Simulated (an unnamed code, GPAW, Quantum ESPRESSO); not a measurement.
# Simulated XPS, UPS and emission spectra of Mg, part 3 of 3

What would valence photoemission of Mg look like, and what sets its shape?

unnamed code, Quantum ESPRESSO 7.5 and GPAW 26.7.0; DFT, PBE, plane-wave PAW, default files, scalar-relativistic (the session's first sound run).

So far. Step 4 (The same cell in Quantum ESPRESSO): The run ends at a pressure of 0.70 GPa. Step 7 (Quantum ESPRESSO: bands): Of the bands kept, 4 cross the Fermi level on this path.

## (9) GPAW with atomic orbitals

This step: DFT, PBE, PAW datasets of GPAW, numerical atomic orbitals (LCAO), scalar-relativistic (GPAW 26.7.0).

An atomic-orbital basis pays off in large cells; this run shows what it costs in accuracy.

Input file run.py:

```python
import json
import numpy as np
from ase import Atoms
from ase.parallel import paropen
from gpaw import GPAW, PW, FermiDirac, Mixer, MixerDif, setup_paths

atoms = Atoms(['Mg', 'Mg', 'Mg', 'Mg'],
              cell=[[3.176826, 0.0, 0.0], [-1.588413, 2.751212, 0.0], [0.0, 0.0, 10.318862]],
              scaled_positions=[[0.666667, 0.333333, 0.75], [0.0, 0.0, 0.5], [0.333333, 0.666667, 0.25], [0.0, 0.0, 0.0]],
              pbc=(True, True, True))
params = dict(mode='lcao',
              xc='PBE',
              kpts={'size': (12, 12, 4), 'gamma': True},
              occupations=FermiDirac(0.05),
              nbands=-12,
              maxiter=200,
              txt='gs.txt',
              basis='dzp',
              h=0.2)
atoms.calc = calc = GPAW(**params)
atoms.get_potential_energy()
ef = calc.get_fermi_level()
nk, ns = len(calc.get_ibz_k_points()), calc.get_number_of_spins()
out = dict(free=atoms.get_potential_energy(force_consistent=True), ef=ef, nel=calc.get_number_of_electrons(), cell=atoms.cell[:], frac=atoms.get_scaled_positions(wrap=False),
           eig=[[calc.get_eigenvalues(k, s) for k in range(nk)] for s in range(ns)], forces=atoms.get_forces(apply_constraint=False))
dense = calc.fixed_density(kpts={'size': (18, 18, 6), 'gamma': True}, txt='dos.txt')
out['eig_dense'] = [[dense.get_eigenvalues(k, s) for k in range(len(dense.get_ibz_k_points()))] for s in range(ns)]
dos = dense.dos(shift_fermi_level=False)
e = ef + np.arange(-28, 12, 0.05)
out['e'], out['dos'] = e - ef, dos.raw_dos(e, width=0.1)
kpts = [[0.0, 0.0, 0.0], [0.05, 0.0, 0.0], [0.1, 0.0, 0.0], [0.15, 0.0, 0.0], ..., [0.333333, 0.333333, 0.0]]  # list cut here
bands = calc.fixed_density(kpts=kpts, symmetry='off', txt='bands.txt')
out['band_e'] = [[bands.get_eigenvalues(k, s) for k in range(len(kpts))] for s in range(ns)]
with paropen('out.json', 'w') as f:
    json.dump(out, f, default=lambda a: a.tolist())
```

Launch:

```
OMP_NUM_THREADS=1 mpirun -n 4 gpaw python run.py > run.log
```

Numbers from this step:

```yaml
free_energy: -5.555 eV
fermi_energy: 3.701 eV
dos_at_the_fermi_level: 1.902 states/eV/cell
```

Electronic bands along the path, in eV, zero at the Fermi level; # counts the bands kept:

| point | #1 | #2 | #3 | #4 | #5 | #6 | #7 | #8 |
| --- | --- | --- | --- | --- | --- | --- | --- | --- |
| Γ | -7.03 | -5.62 | -5.62 | -1.73 | -1.20 | 5.30 | 5.32 | 11.92 |
| halfway | -5.79 | -4.39 | -4.39 | -0.55 | 0.01 | 3.97 | 5.10 | 5.36 |
| M | -2.16 | -2.13 | -1.10 | -1.07 | -0.41 | -0.39 | 2.92 | 3.25 |
| halfway | -1.76 | -1.74 | -0.70 | -0.69 | 0.00 | 0.00 | 2.78 | 3.32 |
| K | -0.57 | -0.57 | -0.54 | 0.23 | 0.48 | 0.48 | 1.18 | 1.18 |
| halfway | -5.38 | -3.98 | -3.98 | -0.15 | 0.38 | 4.15 | 4.48 | 5.31 |
| Γ | -7.03 | -5.62 | -5.62 | -1.73 | -1.20 | 5.30 | 5.32 | 11.92 |
| halfway | -6.94 | -6.23 | -4.83 | -2.77 | 0.01 | 3.37 | 7.44 | 12.03 |
| A | -6.67 | -6.67 | -3.88 | -3.88 | 1.60 | 1.60 | 9.93 | 9.93 |
| halfway | -5.44 | -5.44 | -2.67 | -2.67 | 2.69 | 2.69 | 4.47 | 4.47 |
| L | -1.89 | -1.89 | -1.75 | -1.75 | 0.74 | 0.74 | 1.31 | 1.31 |
| halfway | -1.49 | -1.49 | -1.35 | -1.35 | 1.11 | 1.11 | 1.65 | 1.65 |
| H | -0.35 | -0.35 | -0.26 | -0.26 | -0.11 | -0.11 | 2.06 | 2.06 |
| halfway | -5.03 | -5.03 | -2.27 | -2.27 | 3.01 | 3.01 | 4.50 | 4.50 |
| A | -6.67 | -6.67 | -3.88 | -3.88 | 1.60 | 1.60 | 9.93 | 9.93 |
| jump to L | -1.89 | -1.89 | -1.75 | -1.75 | 0.74 | 0.74 | 1.31 | 1.31 |
| halfway | -2.08 | -2.06 | -1.43 | -1.40 | 0.07 | 0.10 | 2.11 | 2.15 |
| M | -2.16 | -2.13 | -1.10 | -1.07 | -0.41 | -0.39 | 2.92 | 3.25 |
| jump to H | -0.35 | -0.35 | -0.26 | -0.26 | -0.11 | -0.11 | 2.06 | 2.06 |
| halfway | -0.50 | -0.50 | -0.47 | 0.04 | 0.17 | 0.17 | 1.61 | 1.61 |
| K | -0.57 | -0.57 | -0.54 | 0.23 | 0.48 | 0.48 | 1.18 | 1.18 |

The DOS has structure finer than the step of the table below, so its rows give means over 0.5 eV, whole bins alone (the curve runs from -8.15 to 5.05 eV). Peaks (eV: height): -0.25: 1.92, 0.75: 2.6, 1.65: 2.22, 2.85: 2.58, 3.65: 2.58, 4.05: 2.15, 4.65: 2.59.

Table of DOS by E, zero at the Fermi level; means over each step:

| E (eV) | DOS (states/eV/cell) |
| --- | --- |
| -7.5 | 0 |
| -7.0 | 0.124 |
| -6.5 | 0.436 |
| -6.0 | 0.627 |
| -5.5 | 0.758 |
| -5.0 | 0.885 |
| -4.5 | 1.02 |
| -4.0 | 1.12 |
| -3.5 | 1.14 |
| -3.0 | 1.30 |
| -2.5 | 1.36 |
| -2.0 | 1.44 |
| -1.5 | 1.64 |
| -1.0 | 1.65 |
| -0.5 | 1.48 |
| 0.0 | 1.56 |
| 0.5 | 1.87 |
| 1.0 | 1.78 |
| 1.5 | 1.80 |
| 2.0 | 1.87 |
| 2.5 | 1.76 |
| 3.0 | 2.06 |
| 3.5 | 2.17 |
| 4.0 | 1.78 |
| 4.5 | 2.19 |

## (10) Cross-check between programs

Each program ran the same cell and functional with its own potentials and basis. Levels are from each run's zero of energy. The LCAO run uses a double-zeta polarised basis, which isn't converged: its levels can miss those of plane waves by tenths of an eV or more, filled ones included.

| quantity | unnamed code | QE | GPAW | GPAW LCAO |
| --- | --- | --- | --- | --- |

## (11) Other settings

This step: DFT, PBE, plane-wave PAW, default files, scalar-relativistic; changed: scf.algorithm = "density_mixing", kpoints.mp_grid.grid = [4, 4, 1] (unnamed code).

Other settings are tried.

Input file input.yaml:

```yaml
crystal:
  lattice:
    - [3.1768261656, 0.0, 0.0]
    - [-1.5884130828, 2.7512121628, 0.0]
    - [0.0, 0.0, 10.31886201]
  atoms:
    - { symbol: Mg, position: [0.6666666667, 0.3333333333, 0.75] }
    - { symbol: Mg, position: [0.0, 0.0, 0.5] }
    - { symbol: Mg, position: [0.3333333333, 0.6666666667, 0.25] }
    - { symbol: Mg, position: [0.0, 0.0, 0.0] }
kpoints:
  mp_grid: { grid: [4, 4, 1] }
scf:
  occupations: { method: fermi_dirac, width: 0.05 }
  n_extra_bands: 12
  algorithm: density_mixing
hamiltonian:
  xc: pbe
  pseudopotentials: { kind: paw }
output:
  forces: true
  stress: true
  dos:
    projected: true
    de: 0.05
    e_range: [-28, 12]
    nscf_kmesh: { grid: [24, 24, 6] }
```

Launch:

```
dft run input.yaml --threads 4 --pin off --max-ram 8192MiB --backend cpu --events-out ev --progress --plain --runs-dir out
```

Run time: 4.1 s. Hardware: 4 threads; peak memory 0.53 GiB; 16 s of CPU time.

Residual by cycle:

cycle, log10 residual and a bar from the least value:
```
        1       -1.5 ##############################
        2       -1.9 ############################
        3       -5.2 ##############
        4       -6.1 ###########
        5       -7.2 ######
        6       -8.6
```

The run finished with changed settings (scf.algorithm = "density_mixing" and kpoints.mp_grid.grid = [4, 4, 1]); it serves as a test.

The two runs compared:

| quantity | this run | sound run | difference |
| --- | --- | --- | --- |
| free energy (eV) | -7695.3 | -7695.2 | -0.0795 |
| energy at zero smearing (eV) | -7695.3 | -7695.2 | -0.0772 |
| smearing term TS (eV) | 0.020946 | 0.016381 | 0.00457 |
| Fermi energy (eV) | 5.4048 | 5.7422 | -0.337 |
| gap by band count (eV) | -2.3140 | -2.3020 | -0.0120 |
| pressure (GPa) | 0.49062 | 0.73830 | -0.248 |
| DOS at the Fermi level (states/eV/cell) | 1.6015 | 1.6024 | -9.0e-4 |

One result that differs is the pressure, 0.491 GPa against 0.738 GPa.

## (12) Results

| Quantity | Value |
| --- | --- |
| least gap on the mesh and the path | under 0.05 eV or none |
| strongest listed peak within 13 eV of the zero, at 1486.7 eV | 2.5 eV binding, mostly Mg 3s |
| strongest listed peak within 13 eV of the zero, at 21.2 eV | 2.2 eV binding, mostly Mg 3s |
| PBE (7.4 s on 4 threads) | no clear gap, highest Al Kα peak within 13 eV at 2.5 eV (Mg 3s) |
| PBEsol (6.9 s on 4 threads) | no clear gap, highest Al Kα peak within 13 eV at 2.8 eV (Mg 3s) |
| qe | no clear gap, highest Al Kα peak within 13 eV at 3.0 eV (Mg 3s) |

**Reading.** Mg is without a gap at the base level, and its valence spectrum changes with photon energy as the shells' cross sections do. At 21.2 eV the area is led by Mg 3s (89 %), at 9251.7 eV by Mg 3s (100 %). Kohn–Sham levels aren't quasiparticle energies, so peak positions are approximate. Each run has its own recipe for the spectra (widths, photon energies, in some runs the light), so peak heights and places can differ between runs for that reason too. The structure comes from a computed Materials Project entry, not from a measurement.

[Logs are printed without paths, hosts, clocks, repeated set-up lines and the standing remarks that a program may print on its own settings, such as how far it seeks lower states.]

[Hosts, paths, dates, database ids (printed as entryN), source tags and the programs' standing remarks are cut or masked in the printed files.]

[Maps of the electrostatic potential energy from the unnamed code leave out the sawtooth potential of an applied field or a dipole correction, so their vacuum need not be flat; work functions include it.]

[Peak lists hold at most the 14 tallest peaks of each spectrum; further lines can be left out.]
